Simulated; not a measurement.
# CsPbF3 (Pm-3m): following an unstable mode, part 3 of 3

Aim: this structure of CsPbF3 (Pm-3m) is to be tested for unstable modes, and one is followed downhill.

DFT PBEsol, scalar-relativistic, plane waves, PAW; PAW set soft_1.

So far. Step 5 (Energy along the mode, all amplitudes (two of the runs …): The lowest of the steps tried is at 0.32 Å, 6.33 meV/atom below the parent; the bottom of the well need not coincide with a step. Step 7 (The new phase in its own primitive cell): The largest force component left is 0.015 meV/Å and the pressure is -0.002 GPa, within the tolerances set. The cell now holds 21.93 Å³/atom. The relaxed cell has a = 6.814, c = 16.366 Å (conventional setting).

## 8. Modes of the new phase

A relaxed structure may still be a saddle point, so its zone-centre modes are computed. The response to a homogeneous field gives the Born charges and the dielectric tensor.

File input.yaml:

```yaml
crystal:
  lattice:
    - [3.4068035059, 1.9669189212, 5.4553640995]
    - [-3.4068035059, 1.9669189212, 5.4553640995]
    - [0.0, -3.9338378424, 5.4553640995]
  atoms:
    - { symbol: Cs, position: [0.75, 0.75, 0.75] }
    - { symbol: Cs, position: [0.25, 0.25, 0.25] }
    - { symbol: Pb, position: [0.5, 0.5, 0.5] }
    - { symbol: Pb, position: [0.0, 0.0, 0.0] }
    - { symbol: F, position: [0.75, 0.3087171409, 0.1912828591] }
    - { symbol: F, position: [0.25, 0.6912828591, 0.8087171409] }
    - { symbol: F, position: [0.1912828591, 0.75, 0.3087171409] }
    - { symbol: F, position: [0.8087171409, 0.25, 0.6912828591] }
    - { symbol: F, position: [0.6912828591, 0.8087171409, 0.25] }
    - { symbol: F, position: [0.3087171409, 0.1912828591, 0.75] }
kpoints:
  mp_grid: { grid: [6, 6, 6] }
hamiltonian:
  xc: pbesol
  pseudopotentials: { kind: paw, paw: { folder: soft_1 }, xc_functional: pbe }
scf:
  occupations: { method: fixed }
output:
  eigenvalues: true
phonons:
  method: dfpt
  dielectric: true
  rigid_motions: translations
```

The run is started by

```
$ dft run input.yaml --threads 4 --pin off --max-ram 10240MiB --backend cpu --events-out ev --progress --plain --runs-dir out
```

Numbers of over 12 decimals in the logs are rounded to 6 here.

Output:

```text
[...]
Crystal: 10 atoms, lattice volume = 219.335 Å³
Basis set: ecut = 420 eV, 4273 PW (Γ), exchange–correlation on 96×96×96 points (8 copies of the dense FFT grid, shifted against one another)
Bands: 54, of which v1, the nominal top of the filled ones, is band 44 counted from 1 (43 counted from 0)
Symmetry: 12 space group operations
k-points: 112 of 216 (irreducible under 1 space group operation, time reversal used)
[...]
SCF iter   1: F=—  HF=-39504.553224 eV  |F-HF|=—  |Δ(HF+E_count)|=         —  Δρ=1.25e-1  dr2=2.88e1  ethr=3.10e-3  ⟨swp⟩=5.4  Hψ=23294  notcnv=0  defer=770
[...]
SCF iter  11: F=-39496.981634 eV  HF=-39496.981634 eV  |F-HF|=0.00e0  |Δ(HF+E_count)|=  6.26e-10  Δρ=6.37e-8  dr2=8.68e-12  ethr=1.00e-12  ⟨swp⟩=17.3  Hψ=44853  notcnv=0
SCF 1 converged in 11 iterations: F = -39496.981634 eV  dr2 = 8.68e-12
[...]
NSCF: frozen V_eff on 6 k-points
DFPT response loops at Γ: preconditioner auto → Resta (q_TF=auto, 2.343 Å⁻¹)  ε∞=4.7 (no band partly filled); β = 1.00, the filter's whole step (`scf.mixing.beta` (0.50) is not read by the response loops at its default; to damp them type it under 1.00, their step now; it binds the ground state too); Broyden in place of MSR1
── the response to a field inside a basis, on 6×6×6 k-points: an SCF that follows is theirs, and a resumed run solves both again ──
Bands: 45, of which v1, the nominal top of the filled ones, is band 44 counted from 1 (43 counted from 0)
k-points: 28 of 216
[...]
Eigensolver: Dense (28 Hₖ)
SCF iter   1: F=—  HF=-39496.610223 eV  |F-HF|=—  |Δ(HF+E_count)|=         —  Δρ=4.56e-4  dr2=1.33e-4  ethr=1.00e-1
[...]
SCF iter   5: F=-39496.610410 eV  HF=-39496.610410 eV  |F-HF|=4.87e-8  |Δ(HF+E_count)|=   1.03e-6  Δρ=2.74e-6  dr2=3.25e-8  ethr=7.06e-10
SCF 1 converged in 5 iterations: F = -39496.610410 eV  dr2 = 3.25e-8
[...]
SCF converged after 11 iterations
Free energy (F): -39496.981634 eV
[...]
Internal energy: -39496.981634 eV  (E = F + TS)
E sigma→0 (E₀):  -39496.981634 eV
Fermi energy:    5.402290 eV
[...]
--- Band table (eV; the first three rows and the last of 112) ---
  k-point 0: bands = [... 40 lower, 2.2397, 2.2397, 2.3796, 5.4023, 8.1523, 8.4341, 8.4341, 10.4234, ... 6 higher]
  k-point 1: bands = [... 40 lower, 2.2289, 2.2364, 2.4712, 5.0833, 8.3849, 8.6457, 8.7968, 10.3352, ... 6 higher]
  k-point 2: bands = [... 40 lower, 2.2112, 2.2388, 2.7733, 4.3539, 8.9709, 9.1941, 9.5526, 10.2170, ... 6 higher]
  k-point 111: bands = [... 40 lower, 2.1540, 2.1540, 3.5386, 3.5386, 9.8960, 9.8960, 9.9286, 9.9286, ... 6 higher]
--- Phonons (Γ-DFPT): 6 representative perturbations + reference, on 112 of 216 k-points (Σ response iterations 23) ---
  k mesh reduced under 1 symmetry operation, with k and −k counted as one. Each operation leaves every solved perturbation unchanged. A smaller set is not considered because the run solves the response to a homogeneous field
  ASR residual: 3.719e-5 → 0.000e0 eV/Å²; symmetrization residual: 9.855e-6 eV/Å²
  ASR residual per site (eV/Å²): 3.72e-5 3.72e-5 1.57e-5 1.57e-5 3.55e-5 3.55e-5 3.55e-5 3.55e-5 3.55e-5 3.55e-5
  Γ frequencies (cm⁻¹): -57.14 -24.91 -24.91 0.00 0.00 0.00 33.59 37.32 37.32 50.21 65.35 65.35 65.58 65.58 82.76 82.76 100.29 104.87 113.49 113.49 125.13 129.31 146.83 146.83 149.62 153.55 153.55 302.00 302.00 402.39
  ε∞ (high-frequency dielectric tensor):
        3.061705    -0.000000     0.000000
       -0.000000     3.061705     0.000000
        0.000000     0.000000     3.036074
  softest optical mode at Γ: -57.14 cm⁻¹; the repairs (sum rule, projections) moved no ω² at Γ by more than (2.21 cm⁻¹)²
  Born effective charges Z* (e; rows j = field, columns β = displacement):
    site 0:
         1.36822   -0.00000    0.00000
        -0.00000    1.36822   -0.00000
         0.00000   -0.00000    1.26051
    site 1:
         1.36822   -0.00000    0.00000
        -0.00000    1.36822   -0.00000
         0.00000   -0.00000    1.26051
    site 2:
         3.32305    0.17020    0.00000
        -0.17020    3.32305   -0.00000
         0.00000    0.00000    3.14307
    site 3:
         3.32305   -0.17020    0.00000
         0.17020    3.32305   -0.00000
         0.00000   -0.00000    3.14307
    site 4:
        -1.92454   -0.62489    0.90896
        -0.62489   -1.20297    0.52479
         0.94545    0.54586   -1.46786
    site 5:
        -1.92454   -0.62489    0.90896
        -0.62489   -1.20297    0.52479
         0.94545    0.54586   -1.46786
    site 6:
        -1.92454    0.62489   -0.90896
         0.62489   -1.20297    0.52479
        -0.94545    0.54586   -1.46786
    site 7:
        -1.92454    0.62489   -0.90896
         0.62489   -1.20297    0.52479
        -0.94545    0.54586   -1.46786
    site 8:
        -0.84219   -0.00000   -0.00000
        -0.00000   -2.28532   -1.04957
        -0.00000   -1.09171   -1.46786
    site 9:
        -0.84219   -0.00000   -0.00000
        -0.00000   -2.28532   -1.04957
        -0.00000   -1.09171   -1.46786
  Z* charge neutrality: 1.395e-2 e pre-enforcement
  solved inside a basis spanned on kpoints, on 6×6×6 k-points, its susceptibility summed on 10×10×10: ε∞ is read to err by 1.1e-2, Z* by 2.0e-2 e (field_mesh: kpoints solves on kpoints); Z* is corrected for what the basis lacks
  optical modes at Γ without the LO–TO term, one row a degenerate level:
      ω (cm⁻¹)  modes    IR ((D/Å)²/amu)
        -57.14      1             0.0064
        -24.91      2             0.0000
         33.59      1             0.0000
         37.32      2             1.7949
         50.21      1             1.7252
         65.35      2             0.0000
         65.58      2             0.9313
[...]
optical modes at Γ + LO–TO along q̂ = [1.0000, 0.0000, 0.0000]:
      ω (cm⁻¹)  modes    IR ((D/Å)²/amu)
[...]
optical modes at Γ + LO–TO along q̂ = [0.0000, 1.0000, 0.0000]:
      ω (cm⁻¹)  modes    IR ((D/Å)²/amu)
[...]
optical modes at Γ + LO–TO along q̂ = [0.0000, 0.0000, 1.0000]:
      ω (cm⁻¹)  modes    IR ((D/Å)²/amu)
[...]
65.58      2             0.9313
         82.76      2             0.1173
        100.29      1             0.0000
        104.87      1             0.0000
        113.49      2             3.3360
        125.13      1             0.0000
        129.31      1             0.0000
        146.83      2            51.2989
        153.55      2             0.0000
        302.00      2             0.0000
        329.02      1            27.0756
        402.39      1             0.0000
```

Elapsed: 8.4 min, on 4 threads of Arm Neoverse V2, shared host; peak memory 5.3 GiB.

This step gave:

```yaml
sum_rule_residual_before_enforcement: 3.72e-5 eV/Å²
miss_of_the_charge_sum_rule: 0.01395 e
estimated_error_of_the_dielectric_tensor: 0.01051
estimated_error_of_the_born_charges: 0.02020 e
point_group: -3m
highest_optical_mode_at_the_zone_centre_no_lo_to_term: 402.4 cm⁻¹
lowest_optical_zone_centre_mode: -57.14 cm⁻¹
mean_high_frequency_dielectric_constant: 3.053
largest_born_charge_third_of_the_trace: 3.263 e
top_of_the_zone_centre_spectrum_with_the_field: 402.4 cm⁻¹
```

Without the LO-TO term. Patterns of degenerate modes are one choice out of their space. The modes at Γ (shares of kinetic energy by element, %) (negative means imaginary):

```
mode  frequency (cm⁻¹)  symmetry  Cs %  Pb %  F %
   1             -57.1       A2u     9     0   91
   2             -24.9        Eg    16     0   84
   3             -24.9        Eg    16     0   84
   4               0.0  acoustic    33    52   14
   5               0.0  acoustic    33    52   14
   6               0.0  acoustic    33    52   14
   7              33.6       A2g    95     0    5
   8              37.3        Eu    25     7   69
   9              37.3        Eu    25     7   69
  10              50.2       A2u    57    29   14
  11              65.3        Eg    83     0   17
  12              65.3        Eg    83     0   17
  13              65.6        Eu    24    26   50
  14              65.6        Eu    24    26   50
  15              82.8        Eu    18    11   71
  16              82.8        Eu    18    11   71
  17             100.3       A1u     0    68   32
  18             104.9       A1g     0     0  100
  19             113.5        Eu     0    84   16
  20             113.5        Eu     0    84   16
  21             125.1       A1u     0    32   68
  22             129.3       A2g     5     0   95
  23             146.8        Eu     0    19   81
  24             146.8        Eu     0    19   81
  25             149.6       A2u     0    19   81
  26             153.6        Eg     0     0  100
  27             153.6        Eg     0     0  100
  28             302.0        Eg     0     0  100
  29             302.0        Eg     0     0  100
  30             402.4       A2g     0     0  100
```

Displacements in mode 1 (-57.1 cm⁻¹), the largest set to 1:
```
Cs1  0.00  0.00  0.25
Cs2  0.00  0.00  0.25
Pb3  0.00  0.00  0.02
Pb4  0.00  0.00  0.02
F5  -0.87 -0.50 -0.64
F6  -0.87 -0.50 -0.64
F7   0.87 -0.50 -0.64
F8   0.87 -0.50 -0.64
F9   0.00  1.00 -0.64
F10  0.00  1.00 -0.64
```

Displacements in mode 11 (65.3 cm⁻¹), the largest set to 1:
```
Cs1 -0.02 -1.00  0.00
Cs2  0.02  1.00  0.00
Pb3  0.00  0.00  0.00
Pb4  0.00  0.00  0.00
F5   0.03  0.46  0.36
F6  -0.03 -0.46 -0.36
F7  -0.01  0.46  0.34
F8   0.01 -0.46 -0.34
F9  -0.01 -0.49  0.70
F10  0.01  0.49 -0.70
```

Optical modes at the zone centre, without and with the macroscopic field of the longitudinal modes; each column is sorted by frequency, so a row need not hold one and the same mode. Modes with and without the field, by row:

```
rank among optical modes  no field (cm⁻¹)  q along (1, 0, 0) (cm⁻¹)  q along (0, 0, 1) (cm⁻¹)
                       1            -57.1                     -57.1                     -57.1
                       2            -24.9                     -24.9                     -24.9
                       3            -24.9                     -24.9                     -24.9
                       4             33.6                      33.6                      33.6
                       5             37.3                      37.3                      37.3
                       6             37.3                        43                      37.3
                       7             50.2                      50.2                      59.7
                       8             65.3                      65.3                      65.3
                       9             65.3                      65.3                      65.3
                      10             65.6                      65.6                      65.6
                      11             65.6                      67.6                      65.6
                      12             82.8                      82.8                      82.8
                      13             82.8                      82.9                      82.8
                      14            100.3                     100.3                     100.3
                      15            104.9                     104.9                     104.9
                      16            113.5                     113.5                     113.5
                      17            113.5                     115.7                     113.5
                      18            125.1                     125.1                     125.1
                      19            129.3                     129.3                     129.3
                      20            146.8                     146.8                     146.8
                      21            146.8                     149.6                     146.8
                      22            149.6                     153.6                     153.6
                      23            153.6                     153.6                     153.6
                      24            153.6                       302                       302
                      25              302                       302                       302
                      26              302                       334                       329
                      27            402.4                     402.4                     402.4
```

Born charge (rows field, columns displacement) (e), principal values of the symmetric part by kind of site:

```
atom  atoms with these values    low  middle   high   mean
 Cs1                        2   1.26    1.37   1.37   1.33
 Pb3                        2   3.14    3.32   3.32   3.26
  F5                        6  -3.02   -0.84  -0.73  -1.53
```

In full for Cs1:

```
1.37 0.00 0.00
0.00 1.37 0.00
0.00 0.00 1.26
```

High-frequency dielectric tensor:

```
3.06 0.00 0.00
0.00 3.06 0.00
0.00 0.00 3.04
```

Transverse modes; imaginary modes are left out. Lines of the infrared spectrum (strongest = 100):

```
position (cm⁻¹)  relative intensity
             34                 0.0
             37                 3.5
             50                 3.4
             65                 0.0
             66                 1.8
             83                 0.2
            100                 0.0
            105                 0.0
            114                 6.5
            125                 0.0
            129                 0.0
            147                 100
            150                  50
            154                 0.0
            302                 0.0
            402                 0.0
```

Before it was imposed, the acoustic sum rule was missed by 3.7e-5 eV/Å² and the charge sum rule by 0.014 e. Small misses are needed for a sound result but don't prove that mesh and cutoff are converged. The lowest optical mode is imaginary, 57.1i cm⁻¹, so the energy falls along it.

## 9. What came out

| Item | Value |
| --- | --- |
| unstable mode of the parent | q = (-0.5, -0.5, -0.5), 68i cm⁻¹ |
| depth at the lowest point sampled | 6.33 meV/atom |
| largest atomic shift at that point | 0.32 Å |
| space group reached (within 0.01 Å) | R-3c |
| energy gained over the parent (first relaxation, on the mesh of the frozen mode) | 7.89 meV/atom |
| volume per atom, phase reached | 21.9 Å³ |
| gap on the k-mesh, phase reached | 2.75 eV |
| lowest optical zone-centre mode, phase reached | -57.1 cm⁻¹ |
| highest optical mode at the zone centre (no LO-TO term), phase reached | 402 cm⁻¹ |

**Reading.** Along this mode the structure falls into R-3c, 7.89 meV/atom below the parent. At the parent's cell the well is 6.33 meV/atom deep on the steps tried, with its lowest point at a shift of 0.32 Å. Relaxing atoms and cell changes the gain by +1.56 meV/atom against the lowest step (energies at zero smearing). The new phase still has an imaginary mode at the zone centre of its cell, so it is a saddle point on the way to a lower structure. Of the 4 patterns followed to their end from this parent, this one ends 0.644 meV/atom above the lowest, Imma. Another end point lies within 1 meV/atom; how such a difference moves with mesh and cutoff was not tested. Each path keeps the symmetry of its pattern, so a lower phase may lie along a pattern not tried. Spin-orbit coupling is left out, which can matter for the heavy elements here. The PAW files were made for PBE and serve the other functionals too.

[Logs are printed without paths, hosts, clocks, repeated set-up lines and the standing remarks that a program may print on its own settings, such as how far it seeks lower states.]

[Hosts, paths, dates, database ids (printed as entryN), source tags and the programs' standing remarks are cut or masked in the printed files.]
